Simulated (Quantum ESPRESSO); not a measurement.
# GaP (F-43m): converging a phonon run

Which settings are enough for the phonons of GaP (F-43m)?

Calculated with Quantum ESPRESSO 7.5; DFT LDA, scalar-relativistic, plane waves, PseudoDojo norm-conserving pseudopotentials.

The experiments to compare with:

“Temperature dependence of the optical phonon reflection band in GaP” (2021, arxiv:2105.06662) quotes from earlier work for GaP, zinc blende (literature value (Ref. 21), 300 K): Raman mode (TO at Gamma) 367.3 cm⁻¹; infrared mode (TO at Gamma) 366.3 ± 0.3 cm⁻¹.

Most raw output is cut from this account.

**1. The starting structure**

The structure is cubic, space group F-43m (No. 216). Conventional cell: a = 5.451 Å, b = 5.451 Å, c = 5.451 Å, α = 90.00°, β = 90.00°, γ = 90.00°. Ga has 4 P at 2.36 Å nearest. P has 4 Ga at 2.36 Å nearest. Farther neighbours are not listed.

As a file:

```
CELL_PARAMETERS angstrom
-2.72525 0.00000 2.72525
0.00000 2.72525 2.72525
-2.72525 2.72525 0.00000
ATOMIC_POSITIONS crystal
Ga 0.00000 0.00000 0.00000
P 0.25000 0.25000 0.25000
```

**2. A probe with smearing**

A cheap run with smearing and empty bands tells whether the crystal has a gap, which decides between fixed occupations and smearing later on.

Contents of probe.in:

```
&CONTROL
  calculation = 'scf'
  prefix      = 'x'
  outdir      = './tmp'
  pseudo_dir  = './pseudo'
  tprnfor     = .true.
  tstress     = .true.
  verbosity   = 'high'
/
&SYSTEM
  ibrav       = 2
  celldm(1)   = 10.29995224
  nat         = 2
  ntyp        = 2
  ecutwfc     = 88.0
  occupations = 'smearing'
  smearing    = 'gaussian'
  degauss     = 0.01
/
&ELECTRONS
  conv_thr         = 1.0d-07
  mixing_beta      = 0.7
  electron_maxstep = 100
/
ATOMIC_SPECIES
 Ga     69.7230  Ga.upf
 P      30.9738  P.upf
ATOMIC_POSITIONS crystal
 Ga     0.000000000   0.000000000   0.000000000
 P      0.250000000   0.250000000   0.250000000
K_POINTS automatic
 6 6 6 0 0 0
```

The run is started by

```
> OMP_NUM_THREADS=1 mpirun -n 4 pw.x -nk 4 -in probe.in > probe.out
```

The job ended after 3.8 s (4 MPI ranks of Arm Neoverse V1, shared host; 15 s of CPU time).

Read from the output:

```
volume per atom   : 20.24 Å³
pressure          : -2.889 GPa
gap on the k-mesh : 1.498 eV
```

A gap of 1.5 eV opens on this mesh, so the crystal is taken as an insulator; the start stands at -2.9 GPa.

**3. Relaxing the cell and atoms**

The relaxation runs at a cutoff a fifth above that of the response, since stress converges more slowly with the basis than frequencies do. Forces and stress are brought to rest with tight thresholds.

Contents of relax.in:

```
&CONTROL
  calculation   = 'vc-relax'
  prefix        = 'x'
  outdir        = './tmp'
  pseudo_dir    = './pseudo'
  tprnfor       = .true.
  tstress       = .true.
  forc_conv_thr = 2.0d-05
  etot_conv_thr = 1.0d-07
  nstep         = 40
/
&SYSTEM
  ibrav       = 2
  celldm(1)   = 10.29995224
  nat         = 2
  ntyp        = 2
  ecutwfc     = 106
  occupations = 'fixed'
  nbnd        = 11
/
&ELECTRONS
  conv_thr         = 1.0d-11
  mixing_beta      = 0.7
  electron_maxstep = 100
/
&IONS
/
&CELL
  press_conv_thr = 0.2
/
ATOMIC_SPECIES
 Ga     69.7230  Ga.upf
 P      30.9738  P.upf
ATOMIC_POSITIONS crystal
 Ga     0.000000000   0.000000000   0.000000000
 P      0.250000000   0.250000000   0.250000000
K_POINTS automatic
 8 8 8 0 0 0
```

The run is started by

```
> OMP_NUM_THREADS=1 mpirun -n 4 pw.x -nk 4 -in relax.in > relax.out
```

It took 45 s on 4 MPI ranks.

Step by step:

| step | energy less that of the first step (eV) | largest force (eV/Å) | pressure (GPa) | volume (Å³) |
| --- | --- | --- | --- | --- |
| 1 | 0.0000 | 0.0000 | -2.92 | 40.48 |
| 2 | -0.0087 | 0.0000 | -1.73 | 39.88 |
| 3 | -0.0131 | 0.0000 | 0.12 | 39.04 |
| 4 | -0.0131 | 0.0000 | 0.00 | 39.09 |
| 5 | -0.0131 | 0.0000 | 0.00 | 39.09 |
| 6 | -0.0130 | 0.0000 | 0.00 | 39.09 |

| conventional cell, symmetrised | before | after | change |
| --- | --- | --- | --- |
| a (Å) | 5.451 | 5.387 | -1.2 % |
| b (Å) | 5.451 | 5.387 | -1.2 % |
| c (Å) | 5.451 | 5.387 | -1.2 % |
| volume (Å³/atom) | 20.24 | 19.54 | -3.4 % |

The relaxed structure:

```cif
data_structure
_symmetry_space_group_name_H-M 'P 1'
_symmetry_Int_Tables_number 1
_cell_length_a 3.8094
_cell_length_b 3.8094
_cell_length_c 3.8094
_cell_angle_alpha 60.000
_cell_angle_beta 60.000
_cell_angle_gamma 60.000
_cell_volume 39.09
loop_
_atom_site_label
_atom_site_type_symbol
_atom_site_fract_x
_atom_site_fract_y
_atom_site_fract_z
_atom_site_occupancy
Ga1 Ga 0.00000 0.00000 0.00000 1
P2 P 0.25000 0.25000 0.25000 1
```

The last row of the table of steps is pw.x's closing run on a basis chosen anew for the final cell, so its energy can jump.

Numbers from this step:

```
volume per atom   : 19.54 Å³
pressure          : 0 GPa
gap on the k-mesh : 1.438 eV
```

The volume changes by -3.4 % from the cell with which this run began.

**4. Ground state**

Perturbation theory inherits every error of the wavefunctions, so the threshold is set near the limit of the arithmetic. With a gap, occupations are fixed, which also allows the response to an electric field.

Contents of scf.in:

```
&CONTROL
  calculation = 'scf'
  prefix      = 'x'
  outdir      = './tmp'
  pseudo_dir  = './pseudo'
  tprnfor     = .true.
  tstress     = .true.
/
&SYSTEM
  ibrav       = 2
  celldm(1)   = 10.18056104
  nat         = 2
  ntyp        = 2
  ecutwfc     = 88.0
  occupations = 'fixed'
  nbnd        = 11
/
&ELECTRONS
  conv_thr         = 1.0d-12
  mixing_beta      = 0.7
  electron_maxstep = 100
/
ATOMIC_SPECIES
 Ga     69.7230  Ga.upf
 P      30.9738  P.upf
ATOMIC_POSITIONS crystal
 Ga     0.000000000   0.000000000   0.000000000
 P      0.250000000   0.250000000   0.250000000
K_POINTS automatic
 8 8 8 0 0 0
```

The run is started by

```
> OMP_NUM_THREADS=1 mpirun -n 4 pw.x -nk 4 -in scf.in > scf.out
```

It took 9.1 s on 4 MPI ranks.

Read from the output:

```yaml
pressure: 0.001 GPa
```

The cell stands at 0.001 GPa, close enough for phonons.

**5. Linear response at Γ**

At q = 0 one unit cell holds all displacements; symmetry groups them into irreducible representations that are solved one by one. The response to a field gives ε∞ and the Born charges, which polar modes need.

Contents of ph.in:

```
phonons
&INPUTPH
  prefix = 'x'
  outdir = './tmp'
  fildyn = 'g.dyn'
  tr2_ph = 1.0d-18
  epsil  = .true.
/
0.000000000000 0.000000000000 0.000000000000
```

The run is started by

```
> OMP_NUM_THREADS=1 mpirun -n 4 ph.x -nk 4 -in ph.in > ph.out
```

Run time: 3.6 min. Hardware: 4 MPI ranks; 14 min of CPU time.

Read from the output:

| Quantity | Value |
| --- | --- |
| miss of the charge sum rule | 0.1193 e |
| largest acoustic frequency at the zone centre before the sum rule | 3.14 cm⁻¹ |
| highest optical zone-centre mode (no LO-TO term) | 365.3 cm⁻¹ |
| lowest optical zone-centre mode | 365.3 cm⁻¹ |
| mean high-frequency dielectric constant | 11.59 |
| largest Born charge in size (third of the trace) | 2.160 e |

Born charge (rows field, columns displacement), before the sum rule (e), principal values of the symmetric part by kind of site:

| atom | atoms with these values | low | middle | high | mean |
| --- | --- | --- | --- | --- | --- |
| Ga1 | 1 | 2.04 | 2.04 | 2.04 | 2.04 |
| P2 | 1 | -2.16 | -2.16 | -2.16 | -2.16 |

In full for Ga1:

```
2.04 0.00 0.00
0.00 2.04 0.00
0.00 0.00 2.04
```

High-frequency dielectric tensor:

```
11.59  0.00  0.00
 0.00 11.59  0.00
 0.00  0.00 11.59
```

The acoustic modes at Γ come out as far as 3.1 cm⁻¹ from zero, where they should vanish, a small numerical error; the Born charges miss their sum rule by 0.12 e, too much: mesh or cutoff is short for the field response.

**6. Zone-centre analysis**

A rigid shift of the crystal must cost nothing, but grids and finite bases break this; the acoustic sum rule is imposed before the matrix is diagonalised again. With Born charges the intensities follow, and the static dielectric tensor.

Contents of dynmat.in:

```
&INPUT
  fildyn = 'g.dyn'
  asr    = 'simple'
  fileig = 'dynmat.eig'
  lperm  = .true.
/
```

The run is started by

```
> dynmat.x -in dynmat.in > dynmat.out
```

The job ended after 0.46 s (1 thread).

Numbers from this step:

```yaml
mean_static_dielectric_constant: 13.53
```

Unit eigenvectors of the mass-weighted matrix after the sum rule; no LO-TO term. Modes at Γ, with each element's share of the kinetic energy:

| mode | frequency (cm⁻¹) | symmetry | Ga % | P % |
| --- | --- | --- | --- | --- |
| 1 | 0.0 | acoustic | 69 | 31 |
| 2 | 0.0 | acoustic | 69 | 31 |
| 3 | 0.0 | acoustic | 69 | 31 |
| 4 | 365.3 | T2 | 31 | 69 |
| 5 | 365.3 | T2 | 31 | 69 |
| 6 | 365.3 | T2 | 31 | 69 |

Displacements in mode 5 (365.3 cm⁻¹), the largest set to 1:
```
Ga1  0.00 -0.44  0.00
P2   0.00  1.00  0.00
```

Degenerate modes summed, no LO-TO term. Lines of the infrared spectrum (strongest = 100):

| position (cm⁻¹) | lines merged | label | IR intensity, relative |
| --- | --- | --- | --- |
| 365 | 3 | T2 | 100 |

Static dielectric tensor (ions relaxed, fixed cell):

```
13.53  0.00  0.00
 0.00 13.53  0.00
 0.00  0.00 13.53
```

The rule moves no optical mode by more than 0.1 cm⁻¹.

**7. Modes along a direction of q (1 0 0)**

A longitudinal polar mode sets up a macroscopic field that stiffens it; the term hangs on the direction from which q goes to zero.

Contents of dynmat.in:

```
&INPUT
  fildyn = 'g.dyn'
  asr    = 'simple'
  fileig = 'dynmat.eig'
  q(1)   = 1.0
  q(2)   = 0.0
  q(3)   = 0.0
/
```

The run is started by

```
> dynmat.x -in dynmat.in > dynmat.out
```

Wall time 0.45 s (1 thread).

This step gave:

* highest mode moved by the LO-TO term: 394.7 cm⁻¹

Zone-centre frequencies as printed; negative means imaginary. Modes:

| mode | frequency (cm⁻¹) |
| --- | --- |
| 1 | 0 |
| 2 | 0 |
| 3 | 0 |
| 4 | 365.3 |
| 5 | 365.3 |
| 6 | 394.7 |

The field moves one mode, from 365 to 395 cm⁻¹; the others stay.

**8. Self-consistent run for the response, k mesh 4×4×4**

The response is a sum over the zone, so the k mesh is scanned at a fixed cell.

scf.in: that of step 4 with these lines changed.

```diff
@@ -29,2 +29,2 @@
 K_POINTS automatic
- 8 8 8 0 0 0
+ 4 4 4 0 0 0
```

The run is started by

```
> OMP_NUM_THREADS=1 mpirun -n 4 pw.x -nk 4 -in scf.in > scf.out
```

Elapsed: 3.2 s, on 4 MPI ranks.

**9. Zone-centre response, k mesh 4×4×4**

It starts from a fresh copy of the ground state of step 8.

ph.in: that of step 5 with these lines changed.

```diff
@@ -4,3 +4,3 @@
   outdir = './tmp'
-  fildyn = 'g.dyn'
+  fildyn = 's.dyn'
   tr2_ph = 1.0d-18
```

The run is started by

```
> OMP_NUM_THREADS=1 mpirun -n 4 ph.x -nk 4 -in ph.in > ph.out
```

Run time: 58 s. Hardware: 4 MPI ranks; 3.8 min of CPU time.

**10. Ground state, k mesh 6×6×6**

scf.in: that of step 8 with these lines changed.

```diff
@@ -29,2 +29,2 @@
 K_POINTS automatic
- 4 4 4 0 0 0
+ 6 6 6 0 0 0
```

The run is started by

```
> OMP_NUM_THREADS=1 mpirun -n 4 pw.x -nk 4 -in scf.in > scf.out
```

It took 4.5 s on 4 MPI ranks.

**11. Zone-centre response, k mesh 6×6×6**

It starts from a fresh copy of the ground state of step 10.

ph.in is that of step 9.

The run is started by

```
> OMP_NUM_THREADS=1 mpirun -n 4 ph.x -nk 4 -in ph.in > ph.out
```

It took 1.9 min on 4 MPI ranks.

**12. Linear response at Γ, k mesh 8×8×8**

It starts from a fresh copy of the ground state of step 4.

ph.in is that of step 11.

Wall time 3.6 min (4 MPI ranks); 14 min of CPU time.

The highest optical mode without the LO-TO term lies at 365.3 cm⁻¹, -0.4 from the run before.

**13. Ground state, k mesh 10×10×10**

scf.in: that of step 10 with these lines changed.

```diff
@@ -29,2 +29,2 @@
 K_POINTS automatic
- 6 6 6 0 0 0
+ 10 10 10 0 0 0
```

The run is started by

```
> OMP_NUM_THREADS=1 mpirun -n 4 pw.x -nk 4 -in scf.in > scf.out
```

Run time: 13 s. Hardware: 4 MPI ranks.

**14. Linear response at Γ, k mesh 10×10×10**

It starts from a fresh copy of the ground state of step 13.

ph.in is that of step 12.

The run is started by

```
> OMP_NUM_THREADS=1 mpirun -n 4 ph.x -nk 4 -in ph.in > ph.out
```

Elapsed: 5.5 min, on 4 MPI ranks; 22 min of CPU time.

The highest optical mode without the LO-TO term lies at 365.2 cm⁻¹, -0.1 from the run before.

**15. Ground state, k mesh 12×12×12**

scf.in: that of step 13 with these lines changed.

```diff
@@ -29,2 +29,2 @@
 K_POINTS automatic
- 10 10 10 0 0 0
+ 12 12 12 0 0 0
```

The run is started by

```
> OMP_NUM_THREADS=1 mpirun -n 4 pw.x -nk 4 -in scf.in > scf.out
```

Elapsed: 19 s, on 4 MPI ranks.

**16. Linear response at Γ, k mesh 12×12×12**

It starts from a fresh copy of the ground state of step 15.

ph.in is that of step 14.

The run is started by

```
> OMP_NUM_THREADS=1 mpirun -n 4 ph.x -nk 4 -in ph.in > ph.out
```

It took 8.3 min on 4 MPI ranks; 33 min of CPU time.

The highest optical mode without the LO-TO term lies at 365.2 cm⁻¹, -0.0 from the run before.

**17. Self-consistent run for the response, k mesh 14×14×14**

scf.in: that of step 15 with these lines changed.

```diff
@@ -29,2 +29,2 @@
 K_POINTS automatic
- 12 12 12 0 0 0
+ 14 14 14 0 0 0
```

The run is started by

```
> OMP_NUM_THREADS=1 mpirun -n 4 pw.x -nk 4 -in scf.in > scf.out
```

Elapsed: 29 s, on 4 MPI ranks.

**18. Linear response at Γ, k mesh 14×14×14**

It starts from a fresh copy of the ground state of step 17.

ph.in is that of step 16.

The run is started by

```
> OMP_NUM_THREADS=1 mpirun -n 4 ph.x -nk 4 -in ph.in > ph.out
```

Run time: 12 min. Hardware: 4 MPI ranks.

The highest optical mode without the LO-TO term lies at 365.2 cm⁻¹, -0.0 from the run before.

**19. Self-consistent run for the response, k mesh 16×16×16**

scf.in: that of step 17 with these lines changed.

```diff
@@ -29,2 +29,2 @@
 K_POINTS automatic
- 14 14 14 0 0 0
+ 16 16 16 0 0 0
```

The run is started by

```
> OMP_NUM_THREADS=1 mpirun -n 4 pw.x -nk 4 -in scf.in > scf.out
```

The job ended after 41 s (4 MPI ranks; 2.7 min of CPU time).

**20. Zone-centre response, k mesh 16×16×16**

It starts from a fresh copy of the ground state of step 19.

ph.in is that of step 18.

The run is started by

```
> OMP_NUM_THREADS=1 mpirun -n 4 ph.x -nk 4 -in ph.in > ph.out
```

Wall time 17 min (4 MPI ranks).

The highest optical mode without the LO-TO term lies at 365.2 cm⁻¹, +0.0 from the run before.

**21. The series together: k divisions**

No sum rule. Series, by row:

| k divisions (longest) | mode 1 (cm⁻¹) | mode 2 (cm⁻¹) | mode 3 (cm⁻¹) | mode 4 (cm⁻¹) | mode 5 (cm⁻¹) | mode 6 (cm⁻¹) | mean ε∞ | pressure (GPa) | CPU time (s) |
| --- | --- | --- | --- | --- | --- | --- | --- | --- | --- |
| 4 | 2.67 | 2.67 | 2.67 | 367.8 | 367.8 | 367.8 | 20.27 | 0.46 | 243 |
| 6 | 1.86 | 1.86 | 1.86 | 365.6 | 365.6 | 365.6 | 13.44 | 0.03 | 463.8 |
| 8 | 3.14 | 3.14 | 3.14 | 365.3 | 365.3 | 365.3 | 11.59 | 0 | 905 |
| 10 | 2.85 | 2.85 | 2.85 | 365.2 | 365.2 | 365.2 | 10.99 | 0 | 1373 |
| 12 | 2.65 | 2.65 | 2.65 | 365.2 | 365.2 | 365.2 | 10.79 | 0.01 | 2063 |
| 14 | 2.61 | 2.61 | 2.61 | 365.2 | 365.2 | 365.2 | 10.72 | 0.01 | 3000 |
| 16 | 2.69 | 2.69 | 2.69 | 365.2 | 365.2 | 365.2 | 10.69 | 0.01 | 4275 |

Shifts of the modes along the series. Table of frequency less that of the tightest run, optical mode 1 by k divisions:

| k divisions | frequency less that of the tightest run, optical mode 1 (cm⁻¹) |
| --- | --- |
| 4.00 | 2.68 |
| 6.00 | 0.48 |
| 8.00 | 0.12 |
| 10.00 | 0.03 |
| 12.00 | 0.01 |
| 14.00 | 0 |
| 16.00 | 0 |

The optical modes lie up to 2.7 cm⁻¹ from the reference run of the series, and 0.00 cm⁻¹ in the run next to it. These are the frequencies of ph.x before the sum rule.

**22. Results**

```json
{
 "space group after relaxation": "F-43m",
 "volume per atom": "19.5 Å³",
 "gap on the k-mesh": "1.44 eV",
 "highest optical zone-centre mode (no LO-TO term)": "365.3 cm⁻¹",
 "highest mode moved by the LO-TO term (probably not converged in the k mesh)": "394.7 cm⁻¹",
 "mean high-frequency dielectric constant (probably not converged in the k mesh)": "11.6",
 "largest Born charge in size (third of the trace) (probably not converged in the k mesh)": "2.16 e",
 "mean static dielectric constant (probably not converged in the k mesh)": "13.5",
 "imaginary optical modes at the zone centre (no q mesh in this session)": "none",
 "shift between the two tightest values of k divisions": "0 cm⁻¹"
}
```

What this shows: The step to the tightest k divisions moves no mode (acoustic ones at Γ apart) by more than 0.05 cm⁻¹, and from k divisions 6 on these modes hold within 1 cm⁻¹ of the tightest run. Over the series in k divisions the highest listed mode runs from 365.2 to 367.8 cm⁻¹ and the CPU time spans a factor of 18. At the LDA level the optical modes of GaP (F-43m) at the zone centre (no LO-TO term) lie at 365 cm⁻¹. Along the directions run, the highest mode that the macroscopic field moves lies at 395 cm⁻¹. Lattice motion raises the mean dielectric constant from 11.59 to 13.53. The Born charges miss their sum rule by 0.12 e, a sign that the k mesh or the cutoff is short for the field response. ε∞, the Born charges and what follows from them are probably not converged in the k mesh. The Lyddane-Sachs-Teller relation holds: (ωLO/ωTO)² is 1.17 and ε₀/ε∞ is 1.17. These are harmonic frequencies at zero temperature: anharmonic shifts and linewidths and thermal expansion are left out.

Calculation against experiment:

| quantity | measured | LDA PseudoDojo norm-conserving, Quantum ESPRESSO |
| --- | --- | --- |
| Raman mode, TO at Gamma (cm⁻¹) | 367.3 | 365 (-0.5 %) |
| infrared mode, TO at Gamma (cm⁻¹) | 366.3 | 365 (-0.3 %) |

Measured values from arxiv:2105.06662 (2021).

**Verdict.** The Raman mode is off by -0.5 %: good agreement. The infrared mode is off by -0.3 %: good agreement. The grades are ours: good and fair within 3 and 7 % for the Raman mode and 3 and 7 % for the infrared mode. For Raman mode and infrared mode the calculation has a static lattice, without zero-point motion or thermal expansion (measured at up to 300 K). Limits of convergence are named above.

[Host names and launcher messages were left out of these logs when they were recorded.]

[Logs are printed without paths, hosts, clocks, repeated set-up lines and the standing remarks that a program may print on its own settings, such as how far it seeks lower states.]

[Hosts, paths, dates, database ids (printed as entryN), source tags and the programs' standing remarks are cut or masked in the printed files.]
